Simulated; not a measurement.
## Sc_Al (+1) in a 72-atom cell of AlN (P6_3mc)

How does the lattice of AlN (P6_3mc) respond to Sc_Al at charge +1, and which states lie at the filling edge? The model is a cell of 72 host atoms with 1 Al taken out and 1 Sc put in.

Main program and level: unnamed code; plane-wave PAW DFT, r2SCAN; relaxation and single points of a defect supercell at fixed charge in a uniform background.

### 1. The starting structure

The cell holds 72 atoms: 35 Al, 36 N and 1 Sc. Its edges and angles: a = 9.320 Å, b = 9.320 Å, c = 9.956 Å, α = 90.0°, β = 90.0°, γ = 120.0°. It derives from AlN (space group P6_3mc). Nearest the centre at fractional (0.444, 0.556, 0.500): Sc34 at 0.00 Å, N11 at 1.89 Å, N43 at 1.89 Å, N35 at 1.89 Å, N40 at 1.90 Å, Al9 at 3.07 Å, Al13 at 3.07 Å, Al41 at 3.07 Å. The cell carries charge +1.

Coordinates:

```xyz
72
Lattice="9.3196 0.0000 0.0000 -4.6598 8.0710 0.0000 0.0000 0.0000 9.9565" Properties=species:S:1:pos:R:3 pbc="T T T"
Al    1.5533    0.8968    2.4852
Al    0.0000    1.7936    4.9743
N     1.5533    0.8968    4.3848
N     0.0000    1.7936    1.8957
Al    1.5533    0.8968    7.4634
Al    0.0000    1.7936    9.9525
N     1.5533    0.8968    9.3631
N     0.0000    1.7936    6.8739
Al    0.0000    3.5871    2.4852
Al   -1.5533    4.4839    4.9743
N     0.0000    3.5871    4.3848
N    -1.5533    4.4839    1.8957
Al    0.0000    3.5871    7.4634
Al   -1.5533    4.4839    9.9525
N     0.0000    3.5871    9.3631
N    -1.5533    4.4839    6.8739
Al   -1.5533    6.2774    2.4852
Al   -3.1065    7.1742    4.9743
N    -1.5533    6.2774    4.3848
N    -3.1065    7.1742    1.8957
Al   -1.5533    6.2774    7.4634
Al   -3.1065    7.1742    9.9525
N    -1.5533    6.2774    9.3631
N    -3.1065    7.1742    6.8739
Al    4.6598    0.8968    2.4852
Al    3.1065    1.7936    4.9743
N     4.6598    0.8968    4.3848
N     3.1065    1.7936    1.8957
Al    4.6598    0.8968    7.4634
Al    3.1065    1.7936    9.9525
N     4.6598    0.8968    9.3631
N     3.1065    1.7936    6.8739
Al    3.1065    3.5871    2.4852
Sc    1.5533    4.4839    4.9743
N     3.1065    3.5871    4.3848
N     1.5533    4.4839    1.8957
Al    3.1065    3.5871    7.4634
Al    1.5533    4.4839    9.9525
N     3.1065    3.5871    9.3631
N     1.5533    4.4839    6.8739
Al    1.5533    6.2774    2.4852
Al    0.0000    7.1742    4.9743
N     1.5533    6.2774    4.3848
N     0.0000    7.1742    1.8957
Al    1.5533    6.2774    7.4634
Al    0.0000    7.1742    9.9525
N     1.5533    6.2774    9.3631
N     0.0000    7.1742    6.8739
Al    7.7663    0.8968    2.4852
Al    6.2130    1.7936    4.9743
N     7.7663    0.8968    4.3848
N     6.2130    1.7936    1.8957
Al    7.7663    0.8968    7.4634
Al    6.2130    1.7936    9.9525
N     7.7663    0.8968    9.3631
N     6.2130    1.7936    6.8739
Al    6.2130    3.5871    2.4852
Al    4.6598    4.4839    4.9743
N     6.2130    3.5871    4.3848
N     4.6598    4.4839    1.8957
Al    6.2130    3.5871    7.4634
Al    4.6598    4.4839    9.9525
N     6.2130    3.5871    9.3631
N     4.6598    4.4839    6.8739
Al    4.6598    6.2774    2.4852
Al    3.1065    7.1742    4.9743
N     4.6598    6.2774    4.3848
N     3.1065    7.1742    1.8957
Al    4.6598    6.2774    7.4634
Al    3.1065    7.1742    9.9525
N     4.6598    6.2774    9.3631
N     3.1065    7.1742    6.8739
```

Known beforehand: the electronic dielectric constant, (4.49, 4.49, 4.72), and the static one, (8.15, 8.15, 9.65), computed on the host (DFPT, PBEsol, on the r2SCAN cell), and a cell off the functional's own equilibrium shifts the ionic part.

The cell's shortest repeat is 9.3 Å.

The total moment is held at 1 μB.

### 2. Relaxing the atoms, r2SCAN

Each atom starts 0.05 Å or so off its site in a random direction: a symmetric start keeps its symmetry, and would miss off-centre moves and Jahn–Teller distortions. Forces are taken at one point at (¼, ¼, ¼). The cell holds 1 electron fewer than the neutral one, with a uniform background that keeps it neutral on the whole. The electron count is odd, so at least one spin is unpaired; this run locks the moment at 1 μB.

qp1_M1.relax/input.yaml reads:

```yaml
crystal:
  lattice:
    - [3.10652185, 3.0e-08, 0.0]
    - [-1.55326095, 2.69032682, 0.0]
    - [0.0, 0.0, 4.97823886]
  atoms:
    - { symbol: Al, position: [0.66666667, 0.33333333, 0.49920333] }
    - { symbol: Al, position: [0.33333333, 0.66666667, 0.99920333] }
    - { symbol: "N", position: [0.66666667, 0.33333333, 0.88079667] }
    - { symbol: "N", position: [0.33333333, 0.66666667, 0.38079667] }
  supercell: [3, 3, 2]
  defects: [{ substitution: { at: 33, symbol: Sc } }]
total_charge: 1
basis:
  ecutwfc: 500
  xc_grid: 2
hamiltonian:
  xc: r2scan
  pseudopotentials: { kind: paw, paw: { folder: soft_1 } }
kpoints:
  mp_grid: { grid: [1, 1, 1], shift: [0.25, 0.25, 0.25] }
magnetization:
  spin_polarized: true
  initial_magnetization: 1
  spin_locking: { lock_magnetization: hard }
scf:
  occupations: { method: fixed }
  max_iter: 60
output:
  forces: true
  charged_corrections: { epsilon: [4.49, 4.49, 4.72], static_epsilon: [8.15, 8.15, 9.65] }
relax:
  f_tol: 0.02
  max_steps: 80
  random_displacement: { amplitude: 0.05, seed: 217 }
checkpoint:
  write: "../qp1_M1.relax.run"
  compress: false
  write_wavefunctions: true
  write_every: 100000
```

The run is started by

```console
> dft run input.yaml --threads 4 --pin off --max-ram 7536MiB --backend cpu --events-out ev --progress --plain --runs-dir out
```

Numbers of over 12 decimals in the logs are rounded to 6 here.

What it wrote:

```text
[... repeated set-up lines and file paths are left out, and long positions are rounded to six places ...]
Warning: This run holds its total moment fixed (magnetization.spin_locking.lock_magnetization: hard) and mixes its density by anderson or broyden (scf.mixing.algorithm, typed or taken by auto). [...]
Engine: dft, x86_64-unknown-linux-gnu
Pseudopotentials: kind: paw
Pseudopotential: Al, paw, valence charge 3, recommended cutoff 500 eV (meta_gga), soft_1/Al.paw
Pseudopotential: N, paw, valence charge 5, recommended cutoff 500 eV (meta_gga), soft_1/N.paw
Pseudopotential: Sc, paw, valence charge 11, recommended cutoff 500 eV (meta_gga), soft_1/Sc.paw
Functional definition: r2SCAN
  parameter k0 = 0.174
  parameter k1 = 0.065
  parameter a1 = 4.9479
  exchange = r2scan_x(k0 = k0, k1 = k1, a1 = a1)
  correlation = r2scan_c
Crystal: 72 atoms, lattice volume = 748.907 Å³
Basis set: ecut = 500 eV, 18913 PW (Γ), exchange–correlation on 144×144×150 points (8 copies of the dense FFT grid, shifted against one another)
Bands: 220, of which v1, the nominal top of the filled ones, is band 148 counted from 1 (147 counted from 0)
Symmetry: 1 space group operations
k-points: 1
Non-local potential: Al, projectors of the file, l = 0: 2, l = 1: 2, l = 2: 1
Non-local potential: N, projectors of the file, l = 0: 2, l = 1: 2, l = 2: 1
Non-local potential: Sc, projectors of the file, l = 0: 3, l = 1: 2, l = 2: 3, l = 3: 1
PAW form: soft (Blöchl's): semilocal exchange-correlation on the pseudo side does not see the compensation charge
PAW frozen core: Al, regenerated for the run's functional (the file was generated under x = pbe(κ = 0.804, μ = 0.219515), c = pbe(β = 0.066725))
PAW frozen core: N, regenerated for the run's functional (the file was generated under x = pbe(κ = 0.804, μ = 0.219515), c = pbe(β = 0.066725))
PAW frozen core: Sc, regenerated for the run's functional (the file was generated under x = pbe(κ = 0.804, μ = 0.219515), c = pbe(β = 0.066725))
PAW one-centre angular grid: Al, 302 points (default); XC on 160 Gauss nodes
PAW one-centre angular grid: N, 302 points (default); XC on 160 Gauss nodes
PAW one-centre angular grid: Sc, 590 points (default); XC on 224 Gauss nodes
Initial density: superposition of atomic densities (chi_scale 0.1, normalization cell, long waves kept (reshape's long-wave potential 0.25 eV rms))
Starting moments: Σ|m| = 1 μB on 72 of 72 sites
Initial wavefunctions: pseudopotential atomic-orbital guess
Functional: x = r2scan, c = r2scan; τ floored in thin density (d = 2e-4 eV/Å³)
SCF iter   1: F=—  HF=-35072.127829 eV  |F-HF|=—  |Δ(HF+E_count)|=         —  Δρ=6.89e-2 (↑6.89e-2 ↓6.79e-2)  dr2=1.80e2  dr2_τ=4.88e0  dr2_m=6.26e-2  M=1.000 μB ∫|m|=1.006 μB  β_m=1.20  ethr=3.10e-3  ⟨swp⟩=4.0  Hψ=1498  notcnv=0  defer=140
preconditioner: auto → Resta (q_TF=auto, 2.336 Å⁻¹)  ε∞=3.4  [insulator: Δε(μ)=0.087 eV  Ē_g=14.782 eV  n_scr=162 (ndim 8)  ℏωp=23.0 eV  f_vac=0.000  ε∞_Penn≈3.4]
spin=Collinear: Resta preconditioning applied to the charge; magnetization (m = ρ↑ − ρ↓) channel mixes plain (no charge-response kernel on spin).
SCF iter   2: F=—  HF=-35035.650054 eV  |F-HF|=—  |Δ(HF+E_count)|=    3.65e1  Δρ=3.60e-2 (↑3.60e-2 ↓3.58e-2)  dr2=5.18e1  dr2_τ=3.72e-1  dr2_m=2.69e-3  M=1.000 μB ∫|m|=1.144 μB  β_m=1.20  ethr=3.10e-3  ⟨swp⟩=3.0  Hψ=766  notcnv=0  defer=139  κ⁻¹=1.0e0(r=1)
SCF iter   3: F=—  HF=-35029.354453 eV  |F-HF|=—  |Δ(HF+E_count)|=    6.30e0  Δρ=1.76e-2 (↑1.75e-2 ↓1.76e-2)  dr2=6.13e0  dr2_τ=6.27e-2  dr2_m=5.28e-3  M=1.000 μB ∫|m|=1.201 μB  β_m=1.20  ethr=3.10e-3  ⟨swp⟩=3.5  Hψ=1089  notcnv=0  defer=135  κ⁻¹=6.3e-2(r=2)
SCF iter   4: F=—  HF=-35029.941721 eV  |F-HF|=—  |Δ(HF+E_count)|=   5.87e-1  Δρ=1.19e-2 (↑1.19e-2 ↓1.19e-2)  dr2=2.13e0  dr2_τ=3.15e-2  dr2_m=1.15e-3  M=1.000 μB ∫|m|=1.174 μB  β_m=1.20  ethr=2.08e-3  ⟨swp⟩=3.0  Hψ=801  notcnv=0  defer=130  κ⁻¹=6.9e-3(r=3)
SCF iter   5: F=—  HF=-35030.122736 eV  |F-HF|=—  |Δ(HF+E_count)|=   1.81e-1  Δρ=2.49e-3 (↑2.24e-3 ↓2.49e-3)  dr2=1.52e-1  dr2_τ=1.90e-3  dr2_m=1.77e-3  M=1.000 μB ∫|m|=1.168 μB  β_m=1.20  ethr=7.21e-4  ⟨swp⟩=3.0  Hψ=328  notcnv=0  defer=141  κ⁻¹=5.0e-4(r=4)
SCF iter   6: F=—  HF=-35030.133830 eV  |F-HF|=—  |Δ(HF+E_count)|=   1.11e-2  Δρ=1.06e-3 (↑9.50e-4 ↓1.06e-3)  dr2=2.17e-2  dr2_τ=5.39e-4  dr2_m=1.27e-3  M=1.000 μB ∫|m|=1.172 μB  β_m=1.20  ethr=5.17e-5  ⟨swp⟩=3.0  Hψ=755  notcnv=0  defer=141  κ⁻¹=2.1e-4(r=5)
SCF iter   7: F=—  HF=-35030.138531 eV  |F-HF|=—  |Δ(HF+E_count)|=   4.70e-3  Δρ=6.28e-4 (↑6.01e-4 ↓6.28e-4)  dr2=7.25e-3  dr2_τ=1.36e-4  dr2_m=1.32e-4  M=1.000 μB ∫|m|=1.169 μB  β_m=1.20  ethr=7.37e-6  ⟨swp⟩=3.5  Hψ=567  notcnv=0  defer=141  κ⁻¹=7.3e-5(r=6)
SCF iter   8: F=—  HF=-35030.139171 eV  |F-HF|=—  |Δ(HF+E_count)|=   6.40e-4  Δρ=3.96e-4 (↑3.78e-4 ↓3.96e-4)  dr2=2.47e-3  dr2_τ=4.50e-5  dr2_m=4.23e-5  M=1.000 μB ∫|m|=1.170 μB  β_m=1.20  ethr=2.46e-6  ⟨swp⟩=2.5  Hψ=523  notcnv=0  defer=141  κ⁻¹=1.3e-5(r=7)
SCF iter   9: F=—  HF=-35030.139530 eV  |F-HF|=—  |Δ(HF+E_count)|=   3.59e-4  Δρ=2.22e-4 (↑2.04e-4 ↓2.22e-4)  dr2=7.55e-4  dr2_τ=1.40e-5  dr2_m=2.04e-5  M=1.000 μB ∫|m|=1.169 μB  β_m=1.20  ethr=8.38e-7  ⟨swp⟩=3.0  Hψ=633  notcnv=0  defer=141  κ⁻¹=4.9e-6(r=8)
SCF iter  10: F=—  HF=-35030.139732 eV  |F-HF|=—  |Δ(HF+E_count)|=   2.02e-4  Δρ=9.79e-5 (↑7.98e-5 ↓9.79e-5)  dr2=1.92e-4  dr2_τ=2.30e-6  dr2_m=7.48e-6  M=1.000 μB ∫|m|=1.169 μB  β_m=1.20  ethr=2.56e-7  ⟨swp⟩=2.0  Hψ=608  notcnv=0  defer=141  κ⁻¹=3.0e-6(r=8)
SCF iter  11: F=—  HF=-35030.139766 eV  |F-HF|=—  |Δ(HF+E_count)|=   3.35e-5  Δρ=5.48e-5 (↑3.49e-5 ↓5.48e-5)  dr2=5.23e-5  dr2_τ=8.77e-7  dr2_m=4.23e-6  M=1.000 μB ∫|m|=1.169 μB  β_m=1.20  ethr=6.51e-8  ⟨swp⟩=2.5  Hψ=593  notcnv=0  defer=141  κ⁻¹=1.4e-5(r=8)
SCF iter  12: F=—  HF=-35030.139771 eV  |F-HF|=—  |Δ(HF+E_count)|=   4.85e-6  Δρ=2.80e-5 (↑1.88e-5 ↓2.80e-5)  dr2=1.23e-5  dr2_τ=2.51e-7  dr2_m=1.01e-6  M=1.000 μB ∫|m|=1.169 μB  β_m=1.20  ethr=1.77e-8  ⟨swp⟩=2.5  Hψ=595  notcnv=0  defer=141  κ⁻¹=5.1e-6(r=8)
SCF iter  13: F=—  HF=-35030.139770 eV  |F-HF|=—  |Δ(HF+E_count)|=   5.63e-7  Δρ=1.42e-5 (↑1.31e-5 ↓1.42e-5)  dr2=2.95e-6  dr2_τ=7.37e-8  dr2_m=9.61e-8  M=1.000 μB ∫|m|=1.169 μB  β_m=1.20  ethr=3.39e-9  ⟨swp⟩=3.0  Hψ=956  notcnv=0  κ⁻¹=1.7e-5(r=8)
SCF iter  14: F=-35030.139769 eV  HF=-35030.139769 eV  |F-HF|=8.83e-8  |Δ(HF+E_count)|=   6.40e-7  Δρ=7.52e-6 (↑6.82e-6 ↓7.52e-6)  dr2=7.26e-7  dr2_τ=2.28e-8  dr2_m=2.52e-8  M=1.000 μB ∫|m|=1.169 μB  ethr=9.98e-10  ⟨swp⟩=2.0  Hψ=743  notcnv=0
SCF 1 converged in 14 iterations: F = -35030.139769 eV  dr2 = 7.26e-7
[...]
SCF iter   4: F=—  HF=-35033.216122 eV  |F-HF|=—  |Δ(HF+E_count)|=   5.18e-4  Δρ=2.78e-5 (↑2.67e-5 ↓2.78e-5)  dr2=1.91e-5  dr2_τ=1.53e-7  dr2_m=3.89e-7  M=1.000 μB ∫|m|=1.169 μB  β_m=1.20  ethr=1.35e-8  ⟨swp⟩=2.0  Hψ=441  notcnv=0  defer=134  κ⁻¹=2.7e-2(r=3)
SCF iter   5: F=—  HF=-35033.216121 eV  |F-HF|=—  |Δ(HF+E_count)|=   8.12e-7  Δρ=1.82e-5 (↑1.24e-5 ↓1.82e-5)  dr2=5.37e-6  dr2_τ=8.74e-8  dr2_m=3.98e-7  M=1.000 μB ∫|m|=1.169 μB  β_m=1.20  ethr=6.48e-9  ⟨swp⟩=2.0  Hψ=558  notcnv=0  defer=134  κ⁻¹=7.7e-3(r=4)
SCF iter   6: F=—  HF=-35033.216121 eV  |F-HF|=—  |Δ(HF+E_count)|=   3.56e-8  Δρ=5.44e-6 (↑5.28e-6 ↓5.44e-6)  dr2=5.66e-7  dr2_τ=7.16e-9  dr2_m=2.93e-9  M=1.000 μB ∫|m|=1.169 μB  β_m=1.20  ethr=1.82e-9  ⟨swp⟩=2.0  Hψ=599  notcnv=0  defer=134  κ⁻¹=1.1e-3(r=5)
SCF iter   7: F=—  HF=-35033.216121 eV  |F-HF|=—  |Δ(HF+E_count)|=   1.14e-7  Δρ=2.81e-6 (↑2.81e-6 ↓2.79e-6)  dr2=1.38e-7  dr2_τ=1.58e-9  dr2_m=1.16e-9  M=1.000 μB ∫|m|=1.169 μB  β_m=1.20  ethr=1.92e-10  ⟨swp⟩=2.0  Hψ=596  notcnv=0  defer=134  κ⁻¹=1.6e-4(r=6)
SCF iter   8: F=—  HF=-35033.216121 eV  |F-HF|=—  |Δ(HF+E_count)|=   3.85e-8  Δρ=1.14e-6 (↑1.13e-6 ↓1.14e-6)  dr2=2.26e-8  dr2_τ=3.58e-10  dr2_m=8.83e-10  M=1.000 μB ∫|m|=1.169 μB  β_m=1.20  ethr=3.39e-11  ⟨swp⟩=3.0  Hψ=1036  notcnv=0  κ⁻¹=7.6e-5(r=7)
SCF iter   9: F=-35033.216121 eV  HF=-35033.216121 eV  |F-HF|=1.14e-9  |Δ(HF+E_count)|=   1.07e-8  Δρ=6.29e-7 (↑4.60e-7 ↓6.29e-7)  dr2=5.48e-9  dr2_τ=7.98e-11  dr2_m=2.89e-10  M=1.000 μB ∫|m|=1.169 μB  ethr=7.66e-12  ⟨swp⟩=2.0  Hψ=743  notcnv=0
SCF 6 converged in 9 iterations: F = -35033.216121 eV  dr2 = 5.48e-9
relax step   6: F+E_penalty+E_count = -35033.21612088 eV  Δ(F+E_penalty+E_count) = -2.596e-4 eV  max|allowed force component| = 1.424e-2 eV/Å  Δτ_max = 0.0029 Å  (9 SCF iters, accepted)
NSCF: frozen V_eff on 1 k-points
the band table was solved once a step of the walk had ended and its energy, with any forces and stress, was formed, with the checks that follow a solve (2439 applications of the Hamiltonian). They found nothing against the state; [...]
iter 1 solved again at ethr=1.86e-12 eV; its pass at ethr=3.10e-3 eV (dr2=5.48e-9 eV) is discarded
SCF iter   1: F=—  HF=-35033.216121 eV  |F-HF|=—  |Δ(HF+E_count)|=         —  Δρ=6.28e-7 (↑4.59e-7 ↓6.28e-7)  dr2=5.47e-9  dr2_τ=8.03e-11  dr2_m=2.87e-10  M=1.000 μB ∫|m|=1.169 μB  β_m=1.20  ethr=1.86e-12  ⟨swp⟩=2.0  Hψ=1504  notcnv=0
SCF iter   2: F=-35033.216121 eV  HF=-35033.216121 eV  |F-HF|=1.24e-9  |Δ(HF+E_count)|=   1.14e-9  Δρ=3.99e-7 (↑3.58e-7 ↓3.99e-7)  dr2=2.59e-9  dr2_τ=3.03e-11  dr2_m=2.67e-11  M=1.000 μB ∫|m|=1.169 μB  ethr=1.86e-12  ⟨swp⟩=2.0  Hψ=743  notcnv=0
SCF 7 converged in 2 iterations: F = -35033.216121 eV  dr2 = 2.59e-9
NSCF: frozen V_eff on 1 k-points
the band table was solved once a step of the walk had ended and its energy, with any forces and stress, was formed, with the checks that follow a solve (1562 applications of the Hamiltonian). They found nothing against the state; [...]
SCF converged after 2 iterations
Stability not checked: this state was not tested for a lower state beside it, because the mixer in use, unlike msr1, does not test its closes by its own steps (another_mixer; see scf.mixing.algorithm and scf.lower_state_search)
Magnetization: 1.0000 μB (148.0000 up, 147.0000 down)
Absolute magnetization: 1.1733 μB (∫|ρ↑−ρ↓|, with the PAW one-centre terms)
Spin contamination: 0.0008 ħ² per cell (⟨S²⟩ above its minimum at these occupations)
Per-site moments (μB) at R_I (Å): [(0.000206103, 0.776011), (0.000339909, 0.768542), (0.018647, 0.778927), [... 69 left out ...]
Free energy (F): -35033.216121 eV
Harris-Foulkes:  -35033.216121 eV  (|F-HF|=1.24e-9)
Internal energy: -35033.216121 eV  (E = F + TS)
E sigma→0 (E₀):  -35033.216121 eV
Fermi energy:    6.783154 (↑ 6.755644, ↓ 6.783154) eV
--- Per-component energies (eV) ---
  E_band       = 251.672250
  E_kinetic    = 5855.887261
  E_local      = -8659.914437  (includes V_loc(G=0)·N_el)
  E_nonlocal   = 1701.553063
  E_hartree    = 3249.815306
  E_xc         = -3506.268798
  E_vxc        = -4317.584982  (∫ρ·V_xc dr)
  E_paw        = -22302.344758  (= ΣΔE_a)
  E_vpaw       = -1060.189946  (= ΣTr[D̂ρ^β])
  E_aug_tail   = 0.000412  (compensation charges beyond the density's cutoff)
  E_vtau       = 232.290425  (kinetic-family band-sum trace: ∫τ·v_τ [+ j·A + Jᵃ·Aᵃ] dr)
  E_ewald      = -11368.537563
  E_core_change = -3.406608  (= ΣΔE_core)
  E_smearing   = -0.000000  (= −TS)
  E_closure    = -0.000000  (closes the sum)
  E_deformation_potential = 17.458072  (in the stress; not in F)
  Σ components = -35033.216121   (vs F -35033.216121, Δ=0.00e0)
--- Forces (eV/Å), atoms counted from 1 ---
  atom   1  Al     0.00242533    -0.00306249    -0.00230839
  atom   2  Al    -0.00051853     0.00197859    -0.00025843
  [... 6 atoms left out ...]
  atom   9  Al     0.00475573    -0.00010549    -0.00108252
  [... 1 atom left out ...]
  atom  11  N     -0.00555028    -0.00329123     0.00190495
  [... 1 atom left out ...]
  atom  13  Al     0.00777211     0.00549907    -0.00114677
  [... 20 atoms left out ...]
  atom  34  Sc    -0.00154899    -0.00256662     0.00281438
  atom  35  N      0.00479833    -0.00676838    -0.00359287
  [... 1 atom left out ...]
  atom  37  Al    -0.00797306     0.00593899     0.00330600
  [... 2 atoms left out ...]
  atom  40  N      0.00061281    -0.00056793    -0.00772259
  atom  41  Al    -0.00081242    -0.00434343    -0.00336244
  [... 1 atom left out ...]
  atom  43  N     -0.00015098     0.01424356    -0.00302368
  [... 1 atom left out ...]
  atom  45  Al    -0.00132189    -0.00823856     0.00402206
  [... 27 atoms left out ...]
  max |Σ_I F_I| component: 2.72e-3 eV/Å
--- Charged-cell corrections in eV (Makov–Payne, q = +1.000 e, ε = [8.150, 8.150, 9.650]) ---
  F (periodic)     = -35033.216121  (uncorrected; the corrections below are reported, never added to it)
  E_corr1          = +0.262777  (monopole, q²α_M/2ε̄L, of the cell on which ε is isotropic)
  F Makov-Payne    = -35032.953343  (F + E_corr1; no measured alignment; for a localised charge, not one spread in a band: unchecked)
  no potential alignment in this run, which stands beside a crystal: run the host's input off dft write-host-input, and read the two finished runs by dft place-levels (neither reads a slab, a wire or a sheet, whose cell leaves a vacuum)
--- Band table (eV) ---
  k-point 0 ↑: bands = ["-41.6218", "-19.4859", "-19.4624", "-19.4590", [... 212 left out ...] "17.8673", "17.9072", "17.9181", "17.9876"]
  k-point 0 ↓: bands = ["-41.6118", "-19.4673", "-19.4621", "-19.4436", [... 212 left out ...] "17.8805", "17.9205", "17.9322", "18.0010"]
--- Relaxed structure (6 steps of the walk, 6 accepted, 0 SCFs on fresh bases) ---
  F+E_penalty+E_count = -35033.21612088 eV   max|allowed force component| = 1.424e-2 eV/Å
  atoms:
    - { symbol: Al, position: [0.222054, 0.110611, 0.248471] }
    - { symbol: Al, position: [0.107716, 0.219463, 0.498621] }
    [... 6 atoms left out ...]
    - { symbol: Al, position: [0.217834, 0.441990, 0.245679] }
    [... 1 atom left out ...]
    - { symbol: N, position: [0.204549, 0.435838, 0.434286] }
    [... 1 atom left out ...]
    - { symbol: Al, position: [0.220099, 0.443306, 0.752601] }
    [... 20 atoms left out ...]
    - { symbol: Sc, position: [0.444590, 0.555660, 0.494757] }
    - { symbol: N, position: [0.563928, 0.435726, 0.434297] }
    [... 1 atom left out ...]
    - { symbol: Al, position: [0.556450, 0.443137, 0.752343] }
    [... 2 atoms left out ...]
    - { symbol: N, position: [0.444693, 0.555395, 0.703352] }
    - { symbol: Al, position: [0.557663, 0.781854, 0.245358] }
    [... 1 atom left out ...]
    - { symbol: N, position: [0.564780, 0.796799, 0.433923] }
    [... 1 atom left out ...]
    - { symbol: Al, position: [0.556476, 0.779710, 0.752201] }
    [... 27 atoms left out ...]
```

The job ended after 4.5 min (4 threads of Intel Xeon Platinum 8259CL at 2.50GHz (Skylake/Cascade Lake), shared host; peak memory 2.8 GiB; 17 min of CPU time).

The steps of the relaxation:

| step | energy less that of the first step (eV) | largest force component (eV/Å) |
| --- | --- | --- |
| 1 | 0.0000 | 4.7686 |
| 2 | -2.3168 | 1.6120 |
| 3 | -3.0488 | 0.5477 |
| 4 | -3.0732 | 0.1390 |
| 5 | -3.0761 | 0.0318 |
| 6 | -3.0764 | 0.0142 |

The atoms that moved most (Å, from the sites as typed, ahead of the random displacement, the mean shift of all atoms taken out):

| atom | dx | dy | dz | length |
| --- | --- | --- | --- | --- |
| N43 | -0.003 | 0.154 | -0.056 | 0.164 |
| N11 | -0.125 | -0.069 | -0.052 | 0.152 |
| N35 | 0.118 | -0.070 | -0.052 | 0.146 |
| N40 | 0.002 | 0.000 | 0.138 | 0.138 |
| Al33 | 0.034 | -0.019 | -0.030 | 0.049 |
| Al41 | 0.000 | 0.034 | -0.033 | 0.047 |
| Al9 | -0.030 | -0.019 | -0.030 | 0.047 |
| N36 | 0.005 | -0.002 | 0.045 | 0.045 |

The largest force component ends at 0.0142 eV/Å, within the tolerance of 0.02 eV/Å. The energy fell by 3.08 eV, counted from the randomly displaced start.

Neighbours of Sc34 at the end:

| atom | distance (Å) |
| --- | --- |
| N35 | 2.023 |
| N11 | 2.029 |
| N43 | 2.038 |
| N40 | 2.077 |
| N36 | 2.995 |
| Al41 | 3.082 |
| Al9 | 3.082 |
| Al33 | 3.084 |
| Al58 | 3.132 |
| Al66 | 3.133 |
| Al10 | 3.134 |
| Al42 | 3.135 |
| Al26 | 3.135 |
| Al2 | 3.137 |
| Al45 | 3.137 |
| Al37 | 3.140 |

[end of part 1 of 2]

[Logs are printed without paths, hosts, clocks, repeated set-up lines and the standing remarks that a program may print on its own settings, such as how far it seeks lower states.]

[Hosts, paths, dates, database ids (printed as entryN), source tags and the programs' standing remarks are cut or masked in the printed files.]

[A defect's name tells the site on which it was built; relaxed atoms can leave that site.]

[For some hosts the program warned that the k-mesh of the response run may be too coarse for force constants and the static dielectric constant; such warnings are not shown here.]
